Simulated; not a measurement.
**The hydrogen on a lattice site H_S in CdS (P6_3mc) at charge +2**

How does the lattice of CdS (P6_3mc) respond to H_S at charge +2, and which states lie at the filling edge? The model is a cell of 72 host atoms with 1 S taken out and 1 H put in.

Method: plane-wave PAW DFT, r2SCAN; relaxation and single points of a defect supercell at fixed charge in a uniform background.

## Step 1: The structure

The cell holds 72 atoms: 36 Cd, 35 S and 1 H. Cell: a = 12.492 Å, b = 12.492 Å, c = 13.535 Å, α = 90.0°, β = 90.0°, γ = 120.0°. It derives from CdS (space group P6_3mc). Nearest the centre at fractional (0.556, 0.444, 0.438): H35 at 0.00 Å, Cd30 at 2.54 Å, Cd62 at 2.54 Å, Cd38 at 2.54 Å, Cd33 at 2.55 Å, S32 at 4.15 Å, S28 at 4.15 Å, S64 at 4.15 Å. The cell carries charge +2.

The host's dielectric constants go in as inputs: (6.29, 6.29, 6.38) for the electrons alone, (9.82, 9.82, 10.49) with the ions, computed on the host (DFPT, PBEsol, on the r2SCAN cell), and a cell off the functional's own equilibrium shifts the ionic part.

The cell's shortest repeat is 12.5 Å.

The run is spin-polarised, with the moment locked to 1 μB.

## Step 2: Relaxation, r2SCAN

Each atom starts 0.05 Å or so off its site in a random direction: a symmetric start keeps its symmetry, and would miss off-centre moves and Jahn–Teller distortions. Forces are taken at one point at (¼, ¼, ¼). The cell holds 2 electrons fewer than the neutral one, with a uniform background that keeps it neutral on the whole. The electron count is odd, so at least one spin is unpaired; this run locks the moment at 1 μB.

qp2_M1.relax/input.yaml reads:

```yaml
crystal:
  lattice:
    - [12.49167814, -9.0e-08, 0.0]
    - [-6.245839, 10.81811065, 0.0]
    - [0.0, 0.0, 13.53501593]
  atoms:
    - { symbol: Cd, position: [0.22222222, 0.11111111, 0.25005261] }
    - { symbol: Cd, position: [0.11111111, 0.22222222, 5.261e-05] }
    - { symbol: S, position: [0.22222222, 0.11111111, 0.43844739] }
    - { symbol: S, position: [0.11111111, 0.22222222, 0.18844739] }
    - { symbol: Cd, position: [0.22222222, 0.11111111, 0.75005261] }
    - { symbol: Cd, position: [0.11111111, 0.22222222, 0.50005261] }
    - { symbol: S, position: [0.22222222, 0.11111111, 0.93844739] }
    - { symbol: S, position: [0.11111111, 0.22222222, 0.68844739] }
    - { symbol: Cd, position: [0.22222222, 0.44444444, 0.25005261] }
    - { symbol: Cd, position: [0.11111111, 0.55555556, 5.261e-05] }
    - { symbol: S, position: [0.22222222, 0.44444444, 0.43844739] }
    - { symbol: S, position: [0.11111111, 0.55555556, 0.18844739] }
    - { symbol: Cd, position: [0.22222222, 0.44444444, 0.75005261] }
    - { symbol: Cd, position: [0.11111111, 0.55555556, 0.50005261] }
    - { symbol: S, position: [0.22222222, 0.44444444, 0.93844739] }
    - { symbol: S, position: [0.11111111, 0.55555556, 0.68844739] }
    - { symbol: Cd, position: [0.22222222, 0.77777778, 0.25005261] }
    - { symbol: Cd, position: [0.11111111, 0.88888889, 5.261e-05] }
    - { symbol: S, position: [0.22222222, 0.77777778, 0.43844739] }
    - { symbol: S, position: [0.11111111, 0.88888889, 0.18844739] }
    - { symbol: Cd, position: [0.22222222, 0.77777778, 0.75005261] }
    - { symbol: Cd, position: [0.11111111, 0.88888889, 0.50005261] }
    - { symbol: S, position: [0.22222222, 0.77777778, 0.93844739] }
    - { symbol: S, position: [0.11111111, 0.88888889, 0.68844739] }
    - { symbol: Cd, position: [0.55555556, 0.11111111, 0.25005261] }
    - { symbol: Cd, position: [0.44444444, 0.22222222, 5.261e-05] }
    - { symbol: S, position: [0.55555556, 0.11111111, 0.43844739] }
    - { symbol: S, position: [0.44444444, 0.22222222, 0.18844739] }
    - { symbol: Cd, position: [0.55555556, 0.11111111, 0.75005261] }
    - { symbol: Cd, position: [0.44444444, 0.22222222, 0.50005261] }
    - { symbol: S, position: [0.55555556, 0.11111111, 0.93844739] }
    - { symbol: S, position: [0.44444444, 0.22222222, 0.68844739] }
    - { symbol: Cd, position: [0.55555556, 0.44444444, 0.25005261] }
    - { symbol: Cd, position: [0.44444444, 0.55555556, 5.261e-05] }
    - { symbol: H, position: [0.55555556, 0.44444444, 0.43844739] }
    - { symbol: S, position: [0.44444444, 0.55555556, 0.18844739] }
    - { symbol: Cd, position: [0.55555556, 0.44444444, 0.75005261] }
    - { symbol: Cd, position: [0.44444444, 0.55555556, 0.50005261] }
    - { symbol: S, position: [0.55555556, 0.44444444, 0.93844739] }
    - { symbol: S, position: [0.44444444, 0.55555556, 0.68844739] }
    - { symbol: Cd, position: [0.55555556, 0.77777778, 0.25005261] }
    - { symbol: Cd, position: [0.44444444, 0.88888889, 5.261e-05] }
    - { symbol: S, position: [0.55555556, 0.77777778, 0.43844739] }
    - { symbol: S, position: [0.44444444, 0.88888889, 0.18844739] }
    - { symbol: Cd, position: [0.55555556, 0.77777778, 0.75005261] }
    - { symbol: Cd, position: [0.44444444, 0.88888889, 0.50005261] }
    - { symbol: S, position: [0.55555556, 0.77777778, 0.93844739] }
    - { symbol: S, position: [0.44444444, 0.88888889, 0.68844739] }
    - { symbol: Cd, position: [0.88888889, 0.11111111, 0.25005261] }
    - { symbol: Cd, position: [0.77777778, 0.22222222, 5.261e-05] }
    - { symbol: S, position: [0.88888889, 0.11111111, 0.43844739] }
    - { symbol: S, position: [0.77777778, 0.22222222, 0.18844739] }
    - { symbol: Cd, position: [0.88888889, 0.11111111, 0.75005261] }
    - { symbol: Cd, position: [0.77777778, 0.22222222, 0.50005261] }
    - { symbol: S, position: [0.88888889, 0.11111111, 0.93844739] }
    - { symbol: S, position: [0.77777778, 0.22222222, 0.68844739] }
    - { symbol: Cd, position: [0.88888889, 0.44444444, 0.25005261] }
    - { symbol: Cd, position: [0.77777778, 0.55555556, 5.261e-05] }
    - { symbol: S, position: [0.88888889, 0.44444444, 0.43844739] }
    - { symbol: S, position: [0.77777778, 0.55555556, 0.18844739] }
    - { symbol: Cd, position: [0.88888889, 0.44444444, 0.75005261] }
    - { symbol: Cd, position: [0.77777778, 0.55555556, 0.50005261] }
    - { symbol: S, position: [0.88888889, 0.44444444, 0.93844739] }
    - { symbol: S, position: [0.77777778, 0.55555556, 0.68844739] }
    - { symbol: Cd, position: [0.88888889, 0.77777778, 0.25005261] }
    - { symbol: Cd, position: [0.77777778, 0.88888889, 5.261e-05] }
    - { symbol: S, position: [0.88888889, 0.77777778, 0.43844739] }
    - { symbol: S, position: [0.77777778, 0.88888889, 0.18844739] }
    - { symbol: Cd, position: [0.88888889, 0.77777778, 0.75005261] }
    - { symbol: Cd, position: [0.77777778, 0.88888889, 0.50005261] }
    - { symbol: S, position: [0.88888889, 0.77777778, 0.93844739] }
    - { symbol: S, position: [0.77777778, 0.88888889, 0.68844739] }
  host:
    repeats: [3, 3, 2]
    atoms:
      - { symbol: Cd, position: [0.66666667, 0.33333333, 0.50010522] }
      - { symbol: Cd, position: [0.33333333, 0.66666667, 0.00010522] }
      - { symbol: S, position: [0.66666667, 0.33333333, 0.87689478] }
      - { symbol: S, position: [0.33333333, 0.66666667, 0.37689478] }
total_charge: 2
basis:
  ecutwfc: 500
  xc_grid: 2
hamiltonian:
  xc: r2scan
  pseudopotentials: { kind: paw, paw: { folder: soft_1 } }
kpoints:
  mp_grid: { grid: [1, 1, 1], shift: [0.25, 0.25, 0.25] }
magnetization:
  spin_polarized: true
  initial_magnetization: 1
  spin_locking: { lock_magnetization: hard }
scf:
  occupations: { method: fixed }
  max_iter: 60
output:
  forces: true
  charged_corrections:
    epsilon: [6.29, 6.29, 6.38]
    static_epsilon: [9.82, 9.82, 10.49]
    defect_position: [0.555556, 0.444444, 0.438447]
relax:
  f_tol: 0.02
  max_steps: 80
  random_displacement: { amplitude: 0.05, seed: 9840 }
checkpoint:
  write: "../qp2_M1.relax.run"
  compress: false
  write_wavefunctions: true
  write_every: 100000
```

Run with:

```sh
$ dft run input.yaml --threads 32 --pin off --max-ram 56524MiB --backend cuda --events-out ev --progress --plain --runs-dir out --max-vram 78GiB
```

Log:

```text
[... repeated set-up lines and file paths are left out, and long positions are rounded to six places ...]
Warning: This run holds its total moment fixed (magnetization.spin_locking.lock_magnetization: hard) and mixes its density by anderson or broyden (scf.mixing.algorithm, typed or taken by auto). Slabs  [...]
Engine: dft, aarch64-unknown-linux-gnu
[...]
Pseudopotential: Cd, paw, valence charge 20, recommended cutoff 500 eV (meta_gga), soft_1/Cd.paw
Pseudopotential: S, paw, valence charge 6, recommended cutoff 500 eV (meta_gga), soft_1/S.paw
Pseudopotential: H, paw, valence charge 1, recommended cutoff 500 eV (meta_gga), soft_1/H.paw
Functional definition: r2SCAN
[...]
Crystal: 72 atoms, lattice volume = 1829.073 Å³
[...]
SCF iter  12: F=-329444.796816 eV  HF=-329444.796812 eV  |F-HF|=3.28e-6  |Δ(HF+E_count)|=   5.03e-6  Δρ=9.39e-6 (↑9.17e-6 ↓9.39e-6)  dr2=3.48e-6  dr2_τ=7.61e-8  dr2_m=5.28e-8  M=1.000 μB ∫|m|=1.188 μB [...]
SCF 1 converged in 12 iterations: F = -329444.796816 eV  dr2 = 3.48e-6
[...]
relax step   1: F+E_penalty+E_count = -329444.79681553 eV  Δ(F+E_penalty+E_count) = +0.000e0 eV  max|allowed force component| = 7.276e-1 eV/Å  Δτ_max = 0.0000 Å  (12 SCF iters, dr2 threshold 1.00e-5 e [...]
[... the SCF cycles and remarks between the steps are left out from here to the last step ...]
relax step   9: F+E_penalty+E_count = -329445.86059354 eV  Δ(F+E_penalty+E_count) = -2.879e-2 eV  max|allowed force component| = 1.270e-1 eV/Å  Δτ_max = 0.1781 Å  (8 SCF iters, dr2 threshold 8.97e-6 e [...]
relax step  10: F+E_penalty+E_count = -329445.85226768 eV  Δ(F+E_penalty+E_count) = +8.326e-3 eV  max|allowed force component| = 1.922e-1 eV/Å  Δτ_max = 0.0759 Å  (8 SCF iters, dr2 threshold 6.06e-6 e [...]
[...]
relax step  11: F+E_penalty+E_count = -329445.86427323 eV  Δ(F+E_penalty+E_count) = -3.680e-3 eV  max|allowed force component| = 1.960e-2 eV/Å  Δτ_max = 0.0309 Å  (12 SCF iters, accepted)
[...]
SCF converged after 2 iterations
[...]
```

Elapsed: 24 s, on 1 × NVIDIA GB200 with 32 threads of Arm Neoverse V2, shared host; peak memory 4.6 GiB; 76 s of CPU time.

Step by step:

```csv
step,energy less that of the first step (eV),largest force component (eV/Å)
1,0.0000,0.7276
2,-0.6407,0.1413
3,-0.6982,0.1592
4,-0.7678,0.2768
5,-0.8503,0.2237
6,-0.9017,0.2015
7,-0.9741,0.2522
8,-1.0350,0.1546
9,-1.0638,0.1270
10,-1.0555,0.1922
11,-1.0675,0.0196
```

Relaxation step 10 was tried and not accepted.

The atoms that moved most (Å, from the sites as typed, ahead of the random displacement, the mean shift of all atoms taken out):

```csv
atom,dx,dy,dz,length
H35,0.466,0.269,-0.389,0.664
Cd38,-0.490,0.264,0.177,0.584
Cd30,-0.030,-0.550,0.181,0.580
Cd33,0.161,0.084,0.262,0.319
Cd62,-0.184,-0.105,-0.234,0.315
S64,-0.052,-0.038,-0.195,0.206
S28,0.032,0.124,0.104,0.165
S36,0.122,-0.039,0.102,0.164
```

The largest force component ends at 0.0196 eV/Å, within the tolerance of 0.02 eV/Å. The energy fell by 1.07 eV, counted from the randomly displaced start.

Neighbours of H35 at the end:

```csv
atom,distance (Å)
Cd62,1.928
Cd33,1.932
Cd30,3.551
Cd38,3.552
S60,3.570
S59,3.667
S67,3.667
S28,3.879
S36,3.880
```

## Step 3: Levels and charges at this geometry

The relaxed structure is kept and the sampling changed to a 2×2×2 shifted mesh. This run also reports how far each state near the gap is spread, and the spin density at the nuclei.

The sampling is now a 2×2×2 shifted mesh.

qp2_M1.point/input.yaml reads:

```yaml
crystal:
  checkpoint: "../qp2_M1.relax.run"
  host: checkpoint
total_charge: 2
basis:
  ecutwfc: 500
  xc_grid: 2
hamiltonian:
  xc: r2scan
  pseudopotentials: { kind: paw, paw: { folder: soft_1 } }
kpoints:
  mp_grid: { grid: [2, 2, 2], shift: [0.5, 0.5, 0.5] }
magnetization:
  spin_polarized: true
  initial_magnetization: 1
  spin_locking: { lock_magnetization: hard }
scf:
  occupations: { method: fermi_dirac, width: 0.01 }
  max_iter: 60
output:
  forces: true
  eigenvalues: true
  charged_corrections:
    epsilon: [6.29, 6.29, 6.38]
    static_epsilon: [9.82, 9.82, 10.49]
    defect_position: [0.555556, 0.444444, 0.438447]
  eigenstates: { localisation: true }
  populations: true
  efg: {}
  band_densities: [{ bands: [v1, v1] }, { bands: [c1, c1] }]
  write_density: true
  write_potential: true
  volumetric_format: npy
checkpoint:
  read: "../qp2_M1.relax.run"
  write: "../qp2_M1.point.run"
  compress: false
  write_wavefunctions: false
  write_every: 100000
```

Log:

```text
[...]
crystal.checkpoint: the structure is that of <dir>, a `relax` run, at its step 11: its result, under r2scan at a charge of 2 e; 72 atoms read, 0 with a starting moment; crystal.structure_sha256 for th [...]
Cd: output.efg is read without spin–orbit coupling, which moves field gradients at and beside such atoms by some per cent and up to a factor of two; PAW files take it under magnetization.noncollinear  [...]
[...]
Crystal: 72 atoms, lattice volume = 1829.073 Å³
Basis set: ecut = 500 eV, 46549 PW (Γ), exchange–correlation on 192×192×200 points (8 copies of the dense FFT grid, shifted against one another)
Bands: 558, of which v1, the nominal top of the filled ones, is band 465 counted from 1 (464 counted from 0)
[...]
k-points: 4 of 8 (time reversal used)
[...]
SCF 1 converged in 11 iterations: F = -329445.245613 eV  dr2 = 3.56e-8
[...]
SCF converged after 11 iterations
[...]
--- Löwdin populations: 72 sites ---
[...]
spilling = 0.006860 (of n_electrons = 929.000000)
--- Band densities, each state counted as filled ---
[...]
```

The job ended after 20 s (1 × NVIDIA GB200 with 32 threads; peak memory 5.8 GiB).

Under r2SCAN at a 2×2×2 shifted mesh the largest force component on this structure is 0.06 eV/Å.

From eigenstates.tsv, first k-point; energies on the run's zero. The participation number counts the atoms that a state is spread over, of 72; bands count from 0.

```csv
spin,band,energy (eV),occupation,participation,largest share on,share
down,459,5.734,1.00,39.8,S4,0.05
down,460,5.795,1.00,44.1,S44,0.05
down,461,5.812,1.00,45.7,S47,0.04
down,462,5.827,1.00,46.8,S63,0.04
down,463,5.958,1.00,46.0,S67,0.03
down,464,6.004,0.87,42.9,S71,0.04
down,465,8.782,0.00,60.7,Cd62,0.04
down,466,9.263,0.00,27.0,Cd30,0.13
down,467,9.344,0.00,38.5,Cd38,0.10
down,468,9.525,0.00,28.3,Cd33,0.10
down,469,9.747,0.00,54.8,Cd30,0.05
up,459,5.706,1.00,40.6,S4,0.06
up,460,5.766,1.00,44.0,S44,0.05
up,461,5.780,1.00,47.2,S28,0.04
up,462,5.799,1.00,46.6,S44,0.04
up,463,5.929,1.00,46.2,S67,0.03
up,464,5.974,1.00,43.8,S71,0.04
up,465,8.770,0.00,60.9,Cd62,0.04
up,466,9.253,0.00,27.2,Cd30,0.13
up,467,9.333,0.00,38.8,Cd38,0.10
up,468,9.515,0.00,28.2,Cd33,0.10
up,469,9.736,0.00,55.0,Cd30,0.04
```

The atoms' spheres hold 0.82 of the 1 μB, none over 0.04 μB.

Contact couplings A = (2/3) μ0 ge μB gN μN ρs / (2S h), for each element's most abundant magnetic isotope:

```csv
atom,isotope,distance from the centre (Å),contact spin density (e/Å³),A (MHz)
Cd50,111Cd,7.64,-0.342,48.3
Cd66,111Cd,7.65,-0.339,47.9
Cd10,111Cd,8.70,-0.334,47.2
Cd2,111Cd,7.63,-0.331,46.7
Cd18,111Cd,8.70,-0.325,45.8
Cd42,111Cd,8.69,-0.320,45.1
Cd58,111Cd,6.40,-0.297,41.9
Cd49,111Cd,7.63,-0.287,40.4
Cd53,111Cd,8.35,-0.275,38.8
Cd34,111Cd,6.31,-0.272,38.3
```

From the caveats of place-levels on the r2SCAN run of this state at a 2×2×2 shifted mesh, each cut to its opening words:

- charge +2 (1 μB): it parts from the run at its places by a charge that spreads by about 4.8 Å along one vector (1.9 Å or more is wide), by its potential at epsilon [6.29, 6.29, [...]
- charge +2 (1 μB): a band-filling correction moves a carrier to the host's band edge, which changes its energy by -0.410 eV
- charge +2 (1 μB): its displacements don't fall off away from the defect: farther atoms stand 0.045 Å off the host's places
- charge +2 (1 μB): its moments are held at its close (magnetization.spin_locking), by a field of 0.025 eV a Bohr magneton, and its energy and levels are of the state that this [...]
- charge +2 (1 μB): flagged: stability check not made

## Step 4: What came out

```json
{"charge": "+2", "total moment": "1.00 μB, locked in the input", "energy gained in the first finished relaxation of this state as set up": "1.07 eV, from the randomly displaced start", "largest displacement from the ideal sites": "0.66 Å", "neighbours of H35": "Cd 1.93, Cd 1.93, Cd 3.55, Cd 3.55, S 3.57, S 3.67, S 3.67 Å", "move of H35 off its site": "0.66 Å", "states at the filling edge": "filled in part"}
```

**Reading.** At charge +2 the cell relaxes by 1.07 eV from its start (a figure that depends in part on that start) in its first finished relaxation; after the last one (r2SCAN) atoms stand up to 0.66 Å from the ideal sites. place-levels (r2SCAN) holds charge +2 at 1 μB, and puts (+2/+1) at 0.00 eV (with band filling) above the valence top, with a gap of 1.63 eV. The energy fell by 1.067 eV from the randomly displaced start; against the sites as typed, H35 ends farthest off, by 0.66 Å, once the mean shift is taken out. H35 ends 0.66 Å from where it was put, so the defect's name tells the start alone. Against a neutral run at the same places, place-levels reads the difference in charge as wide (4.80 Å where it is widest against the cell, wide from 1.87 Å); the carrier so read can be that of either run. Under r2SCAN at a 2×2×2 shifted mesh, some levels at the filling edge are filled in part, under a smearing of 0.01 eV. Under r2SCAN at a 2×2×2 shifted mesh, the place-levels run that reads this state adds a band-filling term of -0.41 eV, which it does where it finds carriers beyond a band edge of the host. Under r2SCAN the spin or a carrier reads as spread out; as far as it is, those hyperfine couplings shrink as the cell grows and aren't those of a centre alone. What this leaves open: r2SCAN makes the gap too small and tends to spread out bound carriers; spin–orbit coupling, which can matter with heavy atoms, is left out.

[Logs are printed without paths, hosts, clocks, repeated set-up lines and the standing remarks that a program may print on its own settings, such as how far it seeks lower states.]

[Hosts, paths, dates, database ids (printed as entryN), source tags and the programs' standing remarks are cut or masked in the printed files.]

[A defect's name tells the site on which it was built; relaxed atoms can leave that site.]

[For some hosts the program warned that the k-mesh of the response run may be too coarse for force constants and the static dielectric constant; such warnings are not shown here.]
